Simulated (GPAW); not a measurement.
# NbC (Niobocarbide): plasmons and their dispersion

What would EELS show for NbC (Niobocarbide) at finite q?

Main program and level: GPAW 26.7.0; DFT, PBE, plane-wave PAW (GPAW data sets), scalar-relativistic, RPA, finite momentum transfer.

### Step 1. The starting structure

It takes space group Fm-3m (No. 225, cubic). The conventional cell has a = 4.469 Å, b = 4.469 Å, c = 4.469 Å, α = 90.00°, β = 90.00°, γ = 90.00°. Nb has 6 C at 2.23 Å nearest. C has 6 Nb at 2.23 Å nearest. Farther neighbours are not listed.

As a file:

```cif
data_structure
_symmetry_space_group_name_H-M 'P 1'
_symmetry_Int_Tables_number 1
_cell_length_a 3.1601
_cell_length_b 3.1601
_cell_length_c 3.1601
_cell_angle_alpha 60.000
_cell_angle_beta 60.000
_cell_angle_gamma 60.000
_cell_volume 22.32
loop_
_atom_site_label
_atom_site_type_symbol
_atom_site_fract_x
_atom_site_fract_y
_atom_site_fract_z
_atom_site_occupancy
Nb1 Nb 0.00000 0.00000 0.00000 1
C2 C 0.50000 0.50000 0.50000 1
```

### Step 2. Ground state

First the ground state: is it a metal or has it a gap?

This step: DFT, PBE, plane-wave PAW (GPAW data sets), scalar-relativistic, ground state (GPAW 26.7.0).

File gs.py:

```python
from ase import Atoms
from ase.dft.bandgap import bandgap
from gpaw import GPAW, PW, FermiDirac

atoms = Atoms(['Nb', 'C'],
              cell=[[0.000000000000, 2.234550000000, 2.234550000000],
                    [2.234550000000, 0.000000000000, 2.234550000000],
                    [2.234550000000, 2.234550000000, 0.000000000000]],
              scaled_positions=[[0.000000000000, 0.000000000000, 0.000000000000],
                                [0.500000000000, 0.500000000000, 0.500000000000]],
              pbc=[True, True, True])
atoms.calc = GPAW(mode=PW(500), xc='PBE', kpts={'size': (9, 9, 9), 'gamma': True},
                  occupations=FermiDirac(0.05), maxiter=150, txt='gs.txt')
print('energy (eV)', atoms.get_potential_energy())
print('Fermi level (eV)', atoms.calc.get_fermi_level())
print('valence electrons', atoms.calc.get_number_of_electrons())
print('gap (eV)', bandgap(atoms.calc, output=None)[0])
print('direct gap (eV)', bandgap(atoms.calc, direct=True, output=None)[0])
atoms.calc.write('gs.gpw')
```

Command:

```bash
OMP_NUM_THREADS=1 python gs.py
```

Numbers of over 12 decimals in the logs are rounded to 6 here.

What it wrote:

```text
__  _  _
 | _ |_)|_||  |
 |__||  | ||/\| - 26.7.0

Versions:
  Python: 3.12.14
  ASE:    3.29.0
  Numpy:  2.5.5
  Scipy:  1.18.1
  Libxc:  7.0.0

Input parameters:
  mode=PW(ecut=500.0),
  kpts=MonkhorstPack(size=(9, 9, 9), gamma=True),
  maxiter=150,
  occupations=Occupations(name='fermi-dirac', width=0.05, fixmagmom=False),
  xc=XC(name='PBE')

Diagonalizing LCAO Hamiltonian
Converting LCAO to pw mode

[...]
| band index |      eig [eV] | occ [0-2] |
|          0 |       -42.465 |     2.000 |
|        ... |               |           |
|          3 |       -18.216 |     2.000 |
|          4 |        -0.139 |     2.000 |
[...]
|         13 |        20.900 |     0.000 |
|         14 |        35.434 |     0.000 |

No gap
No difference between direct/indirect transitions

--- standard output ---
energy (eV) -20.693495
Fermi level (eV) 13.274724
valence electrons 17.0
gap (eV) 0.0
direct gap (eV) 0.0
[key lines of the parts left out:]
Converged in 9 steps
Free energy:     -20.699974
dipole moment: (-16.367622, -16.367622, -16.367622)  # |e|*Ang
```

The job ended after 11 s (1 thread of Arm Neoverse V1, shared host; peak memory 0.14 GiB).

This step gave:

| Quantity | Value |
| --- | --- |
| energy | -20.69 eV |
| Fermi energy | 13.27 eV |
| electrons | 17 |

There are states at the Fermi level within the smearing, so the occupations stay smeared.

### Step 3. Bands for the response

At the fixed density, many empty bands are solved on the mesh of the response, since the spectrum sums over them.

This step: DFT, PBE, plane-wave PAW (GPAW data sets), scalar-relativistic, bands at fixed density (GPAW 26.7.0).

File nscf.py:

```python
from ase.dft.bandgap import bandgap
from gpaw import GPAW, FermiDirac

calc = GPAW('gs.gpw').fixed_density(kpts={'size': (17, 17, 17), 'gamma': True}, nbands=34, convergence={'bands': 28},
                                    occupations=FermiDirac(0.05), txt='nscf.txt')
print('gap (eV)', bandgap(calc, output=None)[0])
print('direct gap (eV)', bandgap(calc, direct=True, output=None)[0])
print('top band over the Fermi level (eV)', min(calc.get_eigenvalues(kpt=k)[27] for k in range(len(calc.get_ibz_k_points()))) - calc.get_fermi_level())
calc.write('full.gpw', mode='all')
```

Command:

```bash
OMP_NUM_THREADS=1 python nscf.py
```

What it wrote:

```text
Diagonalizing LCAO Hamiltonian
Converting LCAO to pw mode
convergence criteria:
- Maximum integral of absolute [eigenst]ate change: 4e-08 eV^2 / valence electron
maximum number of iterations: 150

SCF iterations
|iter     |      energy | eigst |  dens |
|iter:   1||             | +3.10 |       |
|iter:   2||             | +1.24 |       |
|iter:   3||             | -0.43 |       |
[...]
|iter:   7||             | -6.48 |       |
|iter:   8||             | -7.34 |       |
|iter:   9||             | -8.02c|       |
SCF steps: 9
  __  _  _
 | _ |_)|_||  |
 |__||  | ||/\| - 26.7.0

Versions:
  Python: 3.12.14
  ASE:    3.29.0
  Numpy:  2.5.5
  Scipy:  1.18.1
  Libxc:  7.0.0

Input parameters:
  mode=PW(ecut=500.0),
  convergence={'bands': 28},
  gpts=array([18, 18, 18]),
  kpts=MonkhorstPack(size=(17, 17, 17), gamma=True),
  maxiter=150,
  nbands=34,
  occupations=Occupations(name='fermi-dirac', width=0.05, fixmagmom=False),
  parallel={},
  xc=XC(name='PBE')

--- standard output ---
gap (eV) 0.0
direct gap (eV) 0.0
top band over the Fermi level (eV) 35.235046
```

Elapsed: 74 s, on 1 thread; peak memory 0.21 GiB.

### Step 4. Loss at finite momentum

At finite momentum transfer the loss function −Im 1/ε shows plasmons and single-particle transitions.

This step: DFT, PBE, plane-wave PAW (GPAW data sets), scalar-relativistic, RPA, finite momentum transfer (GPAW 26.7.0).

File eels.py:

```python
import numpy as np
from gpaw.response.df import DielectricFunction

df = DielectricFunction('full.gpw', frequencies={'type': 'nonlinear', 'domega0': 0.03, 'omega2': 8},
                        ecut=50,
                        eta=0.15,
                        nbands=28,
                        txt='df.txt')
for i, q_c in enumerate([[0.0588235294, 0.0000000000, 0.0000000000], [0.1176470588, 0.0000000000, 0.0000000000], [0.2352941176, 0.0000000000, 0.0000000000], [0.2941176471, 0.0000000000, 0.0000000000], [0.3529411765, 0.0000000000, 0.0000000000], [0.4117647059, 0.0000000000, 0.0000000000]]):
    df.get_eels_spectrum(xc='RPA', q_c=np.array(q_c), filename=f'eels_{i}.csv')
```

Command:

```bash
OMP_NUM_THREADS=1 python eels.py
```

What it wrote:

```text
Using integrator: PointIntegrator
NonLinearFrequencyDescriptor(from 0.000 to 98.221 eV, 539 points)
Nonperiodic BCs:  [False False False]
Using integrator: PointIntegrator
NonLinearFrequencyDescriptor(from 0.000 to 98.221 eV, 539 points)
Nonperiodic BCs:  [False False False]
Using integrator: PointIntegrator

Calculating chi0 body with:
    Ground state adapter containing:
    Number of spins: 1
    Number of kpoints: 4913
    Number of irreducible kpoints: 165
    Number of completely occupied states: 8
    Number of partially occupied states: 13

    Linear response parametrization:
    q_c: [0.0588235294, 0.0, 0.0]
    Number of frequency points: 539
    Planewave cutoff: 50.0
    Number of bands: 28
    Number of planewaves: 15
    Broadening (eta): 0.15

Integrating chi0 body.

Symmetries of q_c:
    Direct symmetries (Uq -> q): 6
    Indirect symmetries (TUq -> q): 0
In total 6 allowed symmetries.

969 groups of equivalent kpoints. 80.276817% reduction.

Integral kind: spectral function
```

It took 3.9 min on 1 thread; peak memory 0.23 GiB.

Read-outs, printed or worked out from the files:

- centre of weight of the strongest loss peak in the window: 25.85 eV

The loss function −Im 1/ε(q,E) has structure finer than the step of the table below, so its rows give means over 2 eV, whole bins alone (the curve runs from 0 to 35.0 eV). Peaks (eV: height): q = 0.14 Å⁻¹ 22.9: 2.19, 25.8: 3.56; q = 0.29 Å⁻¹ 22.7: 2.07, 26.1: 3.05; q = 0.57 Å⁻¹ 26.3: 2.46; q = 0.72 Å⁻¹ 26.4: 2.23; q = 0.86 Å⁻¹ 22.0: 1.16, 26.8: 2.11.

The momentum lies along (-0.58, 0.58, 0.58); shown as far as the bands summed reach, 35 eV; sum at mesh points, not converged in k. The loss function −Im 1/ε(q,E) by energy loss; means over each step:

| energy loss (eV) | q = 0.14 Å⁻¹ | q = 0.29 Å⁻¹ | q = 0.57 Å⁻¹ | q = 0.72 Å⁻¹ | q = 0.86 Å⁻¹ | q = 1.00 Å⁻¹ |
| --- | --- | --- | --- | --- | --- | --- |
| 2 | 0.0626 | 0.0553 | 0.0351 | 0.0255 | 0.0188 | 0.0157 |
| 4 | 0.0599 | 0.0594 | 0.0566 | 0.0552 | 0.0519 | 0.0454 |
| 6 | 0.0894 | 0.0848 | 0.0760 | 0.0759 | 0.0780 | 0.0816 |
| 8 | 0.123 | 0.124 | 0.123 | 0.117 | 0.114 | 0.118 |
| 10 | 0.196 | 0.196 | 0.194 | 0.186 | 0.172 | 0.151 |
| 12 | 0.219 | 0.222 | 0.216 | 0.219 | 0.225 | 0.229 |
| 14 | 0.321 | 0.353 | 0.445 | 0.473 | 0.477 | 0.454 |
| 16 | 0.627 | 0.608 | 0.555 | 0.547 | 0.546 | 0.548 |
| 18 | 0.660 | 0.631 | 0.565 | 0.524 | 0.480 | 0.434 |
| 20 | 0.834 | 0.876 | 0.930 | 0.921 | 0.887 | 0.832 |
| 22 | 1.62 | 1.53 | 1.25 | 1.11 | 1.02 | 0.919 |
| 24 | 1.82 | 1.71 | 1.38 | 1.20 | 1.01 | 0.883 |
| 26 | 2.53 | 2.44 | 2.11 | 1.85 | 1.57 | 1.27 |
| 28 | 0.858 | 0.945 | 1.28 | 1.38 | 1.39 | 1.32 |
| 30 | 0.490 | 0.504 | 0.608 | 0.675 | 0.747 | 0.804 |
| 32 | 0.396 | 0.401 | 0.435 | 0.469 | 0.525 | 0.603 |
| 34 | 0.519 | 0.526 | 0.546 | 0.572 | 0.597 | 0.622 |

### Step 5. Outcome

| Item | Value |
| --- | --- |
| centre of weight of the strongest loss peak in the window (loss at finite momentum, q = 0.14 per Å) | 25.8 eV |

At q = 0.14 Å⁻¹ the loss function has distinct maxima near 16.8 eV, 22.9 eV and 25.8 eV. Loss at finite momentum: the centre of weight of the main loss peak, taken over the points above half height, moves from 25.8 eV at q = 0.14 Å⁻¹ to 26.4 eV at 1.00 Å⁻¹. Heights and fine structure depend on the k-mesh and the broadening typed. The window ends at 35 eV, and stronger loss can lie above it. 

[Machine, clock and banner lines and Python warnings are left out of the logs.]

[Logs are printed without paths, hosts, clocks, repeated set-up lines and the standing remarks that a program may print on its own settings, such as how far it seeks lower states.]

[Hosts, paths, dates, database ids (printed as entryN), source tags and the programs' standing remarks are cut or masked in the printed files.]
